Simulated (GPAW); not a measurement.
# Cost against accuracy in the optics of TiSe2 (model structure)

How far do the settings move the optical read-outs of TiSe2 (model structure)? The cell was made here by substitution or stacking, whether or not such a phase is known. The cell given below was relaxed beforehand with the unnamed code.

Calculated with GPAW 26.7.0; DFT, PBE, plane-wave PAW (GPAW data sets), scalar-relativistic, RPA, optical limit.

This is a report of a sequence of runs, with most program output left out.

### Step 1. The starting structure

The cell holds 3 atoms: 2 Se and 1 Ti. Cell: a = 3.537 Å, b = 3.537 Å, c = 19.415 Å, α = 90.0°, β = 90.0°, γ = 60.0°. All Te replaced by Se in a single layer of TiTe2. Vacuum lies along c.

Coordinates:

```cif
data_structure
_symmetry_space_group_name_H-M 'P 1'
_symmetry_Int_Tables_number 1
_cell_length_a 3.5370
_cell_length_b 3.5370
_cell_length_c 19.4153
_cell_angle_alpha 90.000
_cell_angle_beta 90.000
_cell_angle_gamma 60.000
_cell_volume 210.35
loop_
_atom_site_label
_atom_site_type_symbol
_atom_site_fract_x
_atom_site_fract_y
_atom_site_fract_z
_atom_site_occupancy
Se1 Se 0.00000 0.00000 0.57985 1
Se2 Se 0.66667 0.66667 0.42015 1
Ti3 Ti 0.33333 0.33333 0.50000 1
```

### Step 2. Ground state

The self-consistent density comes first; it also tells whether there is a gap, which decides the occupations and the need for a Drude term.

This step: DFT, PBE, plane-wave PAW (GPAW data sets), scalar-relativistic, ground state (GPAW 26.7.0).

gs.py reads:

```python
from ase import Atoms
from ase.dft.bandgap import bandgap
from gpaw import GPAW, PW, FermiDirac

atoms = Atoms(['Se', 'Se', 'Ti'],
              cell=[[3.53699601, 0.00000000, 0.00000000],
                    [1.76849801, 3.06312839, 0.00000000],
                    [0.00000000, 0.00000000, 19.41534880]],
              scaled_positions=[[1.00000000, 0.00000000, 0.57984641],
                                [0.66666667, 0.66666667, 0.42015359],
                                [0.33333333, 0.33333333, 0.50000000]],
              pbc=[True, True, False])
atoms.calc = GPAW(mode=PW(400), xc='PBE', kpts={'size': (7, 7, 1), 'gamma': True},
                  occupations=FermiDirac(0.05), maxiter=150, txt='gs.txt')
print('energy (eV)', atoms.get_potential_energy())
print('Fermi level (eV)', atoms.calc.get_fermi_level())
print('valence electrons', atoms.calc.get_number_of_electrons())
print('gap (eV)', bandgap(atoms.calc, output=None)[0])
print('direct gap (eV)', bandgap(atoms.calc, direct=True, output=None)[0])
atoms.calc.write('gs.gpw')
```

The run is started by

```bash
$ OMP_NUM_THREADS=1 python gs.py
```

Run time: 33 s. Hardware: 1 thread of Arm Neoverse V2, shared host; peak memory 0.21 GiB.

Numbers from this step:

```
energy       : -16.93 eV
Fermi energy : -1.770 eV
electrons    : 24
```

There are states at the Fermi level within the smearing, so the occupations stay smeared and the carriers get a Drude term.

### Step 3. Bands for the response

The response needs many more empty bands than the density does.

This step: DFT, PBE, plane-wave PAW (GPAW data sets), scalar-relativistic, bands at fixed density (GPAW 26.7.0).

nscf.py reads:

```python
from ase.dft.bandgap import bandgap
from gpaw import GPAW, FermiDirac

calc = GPAW('gs.gpw').fixed_density(kpts={'size': (24, 24, 1), 'gamma': True}, nbands=37, convergence={'bands': 31},
                                    occupations=FermiDirac(0.05), txt='nscf.txt')
print('gap (eV)', bandgap(calc, output=None)[0])
print('direct gap (eV)', bandgap(calc, direct=True, output=None)[0])
calc.write('full.gpw', mode='all')
```

The run is started by

```bash
$ OMP_NUM_THREADS=1 python nscf.py
```

Run time: 10 min. Hardware: 1 thread; peak memory 1.1 GiB.

### Step 4. Dielectric function, RPA

Transitions between filled and empty bands, summed over the zone, give the optical response, so mesh, band count and broadening shape it.

The induced potential is part of this response.

This step: DFT, PBE, plane-wave PAW (GPAW data sets), scalar-relativistic, RPA, optical limit (GPAW 26.7.0).

df.py reads:

```python
from gpaw.response.df import DielectricFunction

df = DielectricFunction('full.gpw', frequencies={'type': 'nonlinear', 'domega0': 0.03, 'omega2': 8},
                        ecut=50,
                        eta=0.1,
                        nbands=31,
                        truncation='2D',
                        rate=0.2,
                        txt='df.txt')
for direction in ['x', 'z']:
    df.get_polarizability(xc='RPA', direction=direction, filename=f'df_{direction}.csv')
```

The run is started by

```bash
$ OMP_NUM_THREADS=1 python df.py
```

The job ended after 1.8 min (1 thread; peak memory 1 GiB).

Read-outs, printed or worked out from the files:

* strongest absorbance peak: 3.618 eV
* peak absorbance: 13.35 %

The absorbance of the free sheet, E ∥ x by photon energy; read off at these points:

| photon energy (eV) | absorbance of the free sheet, E ∥ x (%) |
| --- | --- |
| 0.750 | 3.92 |
| 1.000 | 7.91 |
| 1.250 | 11.8 |
| 1.314 | 12.5 |
| 1.500 | 6.68 |
| 1.750 | 4.66 |
| 2.000 | 3.37 |
| 2.250 | 3.81 |
| 2.500 | 5.56 |
| 2.750 | 5.22 |
| 3.000 | 5.51 |
| 3.250 | 8.16 |
| 3.500 | 12.0 |
| 3.636 | 13.3 |
| 3.750 | 12.0 |
| 4.000 | 10.3 |
| 4.250 | 10.4 |
| 4.500 | 11.0 |
| 4.750 | 11.4 |
| 5.000 | 9.23 |
| 5.250 | 8.87 |
| 5.500 | 6.92 |
| 5.750 | 5.19 |
| 6.000 | 4.40 |
| 6.250 | 4.24 |
| 6.500 | 3.23 |
| 6.750 | 3.30 |
| 7.000 | 4.34 |
| 7.250 | 5.99 |
| 7.438 | 7.36 |
| 7.500 | 7.34 |
| 7.750 | 6.34 |
| 8.000 | 7.71 |
| 8.250 | 8.27 |
| 8.500 | 8.03 |
| 8.750 | 9.17 |
| 9.000 | 9.45 |
| 9.250 | 9.77 |
| 9.500 | 11.0 |
| 9.549 | 11.0 |
| 9.750 | 10.8 |

The most distinct maxima of the absorbance of the free sheet, E ∥ x lie at 1.31, 3.64, 4.75 and 9.55 eV, the highest at 3.64 eV.

### Step 5. Fewer bands

Transitions reach only as high as the empty bands summed, and the bands left out also lower the static response.

Edit df.py of step 4 so:

```diff
@@ -5,3 +5,3 @@
                         eta=0.1,
-                        nbands=31,
+                        nbands=18,
                         truncation='2D',
@@ -9,3 +9,3 @@
                         txt='df.txt')
-for direction in ['x', 'z']:
+for direction in ['x']:
     df.get_polarizability(xc='RPA', direction=direction, filename=f'df_{direction}.csv')
```

The run is started by

```bash
$ OMP_NUM_THREADS=1 python df.py
```

The job ended after 56 s (1 thread; peak memory 0.98 GiB).

Read-outs, printed or worked out from the files:

| Quantity | Value |
| --- | --- |
| strongest absorbance peak | 3.620 eV |
| peak absorbance | 13.47 % |

The runs together. Absorbance of the free sheet against photon energy; read off at these points:

```
photon energy (eV)  base run (%)  fewer bands (%)
             0.750          3.92             3.93
             1.000          7.91             7.93
             1.250          11.8             12.0
             1.314          12.5             12.6
             1.500          6.68             6.80
             1.750          4.66             4.77
             2.000          3.37             3.46
             2.250          3.81             3.88
             2.500          5.56             5.63
             2.750          5.22             5.29
             3.000          5.51             5.58
             3.250          8.16             8.20
             3.500          12.0             12.1
             3.636          13.3             13.4
             3.750          12.0             12.2
             4.000          10.3             10.4
             4.250          10.4             10.6
             4.500          11.0             11.3
             4.750          11.4             11.8
             5.000          9.23             9.53
             5.250          8.87             8.96
             5.500          6.92             6.94
             5.750          5.19                -
             6.000          4.40                -
             6.250          4.24                -
             6.500          3.23                -
             6.750          3.30                -
             7.000          4.34                -
             7.250          5.99                -
             7.438          7.36                -
             7.500          7.34                -
             7.750          6.34                -
             8.000          7.71                -
             8.250          8.27                -
             8.500          8.03                -
             8.750          9.17                -
             9.000          9.45                -
             9.250          9.77                -
             9.500          11.0                -
             9.549          11.0                -
             9.750          10.8                -
```

The strongest peak stays at 3.62 eV, at about the same cost with the bands' step included (this step alone took 56 s, against 1.8 min). The two runs hold different numbers of directions, so their times don't compare closely.

### Step 6. Local-field cutoff, 15 eV

Local fields come from the short-wavelength part of the response; the cutoff sets how many plane waves describe it.

df.py reads:

```python
from gpaw.response.df import DielectricFunction

df = DielectricFunction('full.gpw', frequencies={'type': 'nonlinear', 'domega0': 0.03, 'omega2': 8},
                        ecut=15,
                        eta=0.1,
                        nbands=31,
                        truncation='2D',
                        rate=0.2,
                        txt='df.txt')
for direction in ['z']:
    df.get_polarizability(xc='RPA', direction=direction, filename=f'df_{direction}.csv')
```

The run is started by

```bash
$ OMP_NUM_THREADS=1 python df.py
```

The job ended after 98 s (1 thread; peak memory 0.36 GiB).

The local-field cutoff is low, so local fields may not be converged.

The Im polarisability per area has structure finer than the step of the table below, so its rows give means over 0.25 eV, whole bins alone (the curve runs from 0.619 to 9.96 eV). Peaks (eV: height): base run 6.021: 0.0871, 7.210: 0.0980, 7.788: 0.121; local-field cutoff, 15 eV 6.021: 0.0859, 7.210: 0.0910, 7.788: 0.117.

The runs together. The Im polarisability per area by photon energy; means over each step:

```csv
photon energy (eV),base run (Å),"local-field cutoff, 15 eV (Å)"
0.75,4.2e-4,4.4e-4
1.00,6.3e-4,6.7e-4
1.25,9.1e-4,9.9e-4
1.50,0.00122,0.00157
1.75,0.00207,0.00297
2.00,0.00347,0.00466
2.25,0.00943,0.0112
2.50,0.00956,0.0107
2.75,0.00648,0.00731
3.00,0.00539,0.00612
3.25,0.00539,0.00608
3.50,0.00704,0.00776
3.75,0.00892,0.00981
4.00,0.0100,0.0106
4.25,0.0101,0.0101
4.50,0.00932,0.00922
4.75,0.00914,0.00923
5.00,0.00993,0.0101
5.25,0.0109,0.0114
5.50,0.0146,0.0150
5.75,0.0253,0.0256
6.00,0.0737,0.0728
6.25,0.0661,0.0644
6.50,0.0556,0.0531
6.75,0.0553,0.0535
7.00,0.0777,0.0754
7.25,0.0914,0.0848
7.50,0.0781,0.0747
7.75,0.110,0.107
8.00,0.104,0.0955
8.25,0.0890,0.0813
8.50,0.0766,0.0709
8.75,0.0698,0.0638
9.00,0.0648,0.0590
9.25,0.0696,0.0653
9.50,0.0904,0.0902
9.75,0.126,0.120
```

### Step 7. Broadening, 0.02 eV

The broadening is typed; it stands in for lifetimes and for the finite mesh, and it sets peak heights.

df.py reads:

```python
from gpaw.response.df import DielectricFunction

df = DielectricFunction('full.gpw', frequencies={'type': 'nonlinear', 'domega0': 0.03, 'omega2': 8},
                        ecut=50,
                        eta=0.02,
                        nbands=31,
                        truncation='2D',
                        rate=0.2,
                        txt='df.txt')
for direction in ['x']:
    df.get_polarizability(xc='RPA', direction=direction, filename=f'df_{direction}.csv')
```

The run is started by

```bash
$ OMP_NUM_THREADS=1 python df.py
```

Elapsed: 1.8 min, on 1 thread; peak memory 1 GiB.

The sum runs over mesh points 0.09 Å⁻¹ apart with no interpolation, so peaks are partly noise of the mesh, and the Drude plasma energy, a sum over the Fermi surface, isn't converged.

The absorbance of the free sheet has structure finer than the step of the table below, so its rows give means over 0.25 eV, whole bins alone (the curve runs from 0.619 to 9.96 eV). Peaks (eV: height): base run 1.314: 12.5, 3.636: 13.3, 4.746: 11.5, 9.549: 11.0; broadening, 0.02 eV 1.144: 16.4, 1.348: 21.0, 3.594: 17.4, 4.200: 12.4, 4.700: 13.5, 8.704: 11.5, 9.483: 12.3.

The runs together. The absorbance of the free sheet by photon energy; means over each step:

```csv
photon energy (eV),base run (%),"broadening, 0.02 eV (%)"
0.75,4.29,4.28
1.00,8.31,9.28
1.25,12.0,14.9
1.50,7.18,5.57
1.75,4.75,4.50
2.00,3.70,2.49
2.25,3.94,3.37
2.50,5.48,6.09
2.75,5.36,4.93
3.00,5.68,4.90
3.25,8.04,7.85
3.50,11.9,13.4
3.75,12.2,13.0
4.00,10.4,10.1
4.25,10.4,10.5
4.50,10.9,11.2
4.75,11.1,11.9
5.00,9.26,8.95
5.25,8.75,9.27
5.50,7.08,6.81
5.75,5.25,4.64
6.00,4.39,3.92
6.25,4.10,4.09
6.50,3.27,2.58
6.75,3.34,2.73
7.00,4.35,4.01
7.25,6.02,6.09
7.50,7.27,7.90
7.75,6.55,5.96
8.00,7.57,7.91
8.25,8.24,8.40
8.50,8.28,7.83
8.75,9.14,9.51
9.00,9.46,9.64
9.25,9.87,9.79
9.50,10.8,11.4
9.75,10.8,11.1
```

### Step 8. Coarser mesh, 12×12×1

The spectrum is a sum over the zone, so the mesh is the first thing to converge.

This step: DFT, PBE, plane-wave PAW (GPAW data sets), scalar-relativistic, bands at fixed density (GPAW 26.7.0).

Edit nscf.py of step 3 so:

```diff
@@ -3,3 +3,3 @@
 
-calc = GPAW('gs.gpw').fixed_density(kpts={'size': (24, 24, 1), 'gamma': True}, nbands=37, convergence={'bands': 31},
+calc = GPAW('gs.gpw').fixed_density(kpts={'size': (12, 12, 1), 'gamma': True}, nbands=37, convergence={'bands': 31},
                                     occupations=FermiDirac(0.05), txt='nscf.txt')
```

The run is started by

```bash
$ OMP_NUM_THREADS=1 python nscf.py
```

The job ended after 2.6 min (1 thread; peak memory 0.41 GiB).

### Step 9. Dielectric function on the coarser mesh, 12×12×1

This step: DFT, PBE, plane-wave PAW (GPAW data sets), scalar-relativistic, RPA, optical limit (GPAW 26.7.0).

Edit df.py of step 7 so:

```diff
@@ -4,3 +4,3 @@
                         ecut=50,
-                        eta=0.02,
+                        eta=0.1,
                         nbands=31,
```

The run is started by

```bash
$ OMP_NUM_THREADS=1 python df.py
```

It took 32 s on 1 thread; peak memory 0.93 GiB.

The sum runs over mesh points 0.17 Å⁻¹ apart with no interpolation, so peaks are partly noise of the mesh, and the Drude plasma energy, a sum over the Fermi surface, isn't converged.

The absorbance of the free sheet has structure finer than the step of the table below, so its rows give means over 0.25 eV, whole bins alone (the curve runs from 0.619 to 9.96 eV). Peaks (eV: height): base run 1.314: 12.5, 3.636: 13.3, 4.746: 11.5, 9.549: 11.0; dielectric function on the coarser mesh, 12×12×1 0.651: 6.00, 1.144: 15.6, 1.840: 7.36, 3.552: 13.0, 3.850: 13.0, 4.516: 11.6.

The runs together. Absorbance of the free sheet against photon energy; means over each step:

```
photon energy (eV)  base run (%)  dielectric function on the coarser mesh, 12×12×1 (%)
              0.75          4.29                                                  5.08
              1.00          8.31                                                  10.3
              1.25          12.0                                                  10.9
              1.50          7.18                                                  4.46
              1.75          4.75                                                  5.81
              2.00          3.70                                                  4.40
              2.25          3.94                                                  3.50
              2.50          5.48                                                  5.13
              2.75          5.36                                                  5.82
              3.00          5.68                                                  5.78
              3.25          8.04                                                  7.60
              3.50          11.9                                                  12.1
              3.75          12.2                                                  12.0
              4.00          10.4                                                  10.8
              4.25          10.4                                                  10.0
              4.50          10.9                                                  11.2
              4.75          11.1                                                  10.8
              5.00          9.26                                                  9.51
              5.25          8.75                                                  8.75
              5.50          7.08                                                  7.02
              5.75          5.25                                                  5.14
              6.00          4.39                                                  4.66
              6.25          4.10                                                  4.01
              6.50          3.27                                                  3.23
              6.75          3.34                                                  3.83
              7.00          4.35                                                  3.77
              7.25          6.02                                                  6.27
              7.50          7.27                                                  7.28
              7.75          6.55                                                  6.82
              8.00          7.57                                                  7.24
              8.25          8.24                                                  8.70
              8.50          8.28                                                  8.06
              8.75          9.14                                                  8.62
              9.00          9.46                                                  9.71
              9.25          9.87                                                  10.3
              9.50          10.8                                                  10.9
              9.75          10.8                                                  10.8
```

### Step 10. What came out

* strongest absorbance peak: 3.62 eV
* peak absorbance: 13.3 %

In the base run the highest peak of the absorbance, the carriers’ rise at the lowest energies apart, is 13.3 % of normally incident light, at 3.62 eV (E ∥ x, up to 10 eV). The carriers' damping of 0.2 eV is typed, not computed; it shapes the response at the lowest energies. The run has no spin polarisation; magnetic order or correlation, untested here, could change the spectrum. The sum runs over mesh points, so small or evenly spaced maxima can still be ripples of the mesh. The curves end at 10 eV, about where the summed bands run out. GPAW gives the polarisability directly, with the Coulomb interaction cut off across the sheet. In this version of GPAW the matrix elements of the optical limit are incomplete, which can lower ε − 1 by up to a tenth where first-row anions or d states rule, and shift it by more in d metals. GPAW's carrier term has the form −ωp²/(ω + i·rate)², which damps like twice the rate and fails at low energy, so the curves leave the lowest energies out.

[Machine, clock and banner lines and Python warnings are left out of the logs.]

[Logs are printed without paths, hosts, clocks, repeated set-up lines and the standing remarks that a program may print on its own settings, such as how far it seeks lower states.]

[Hosts, paths, dates, database ids (printed as entryN), source tags and the programs' standing remarks are cut or masked in the printed files.]
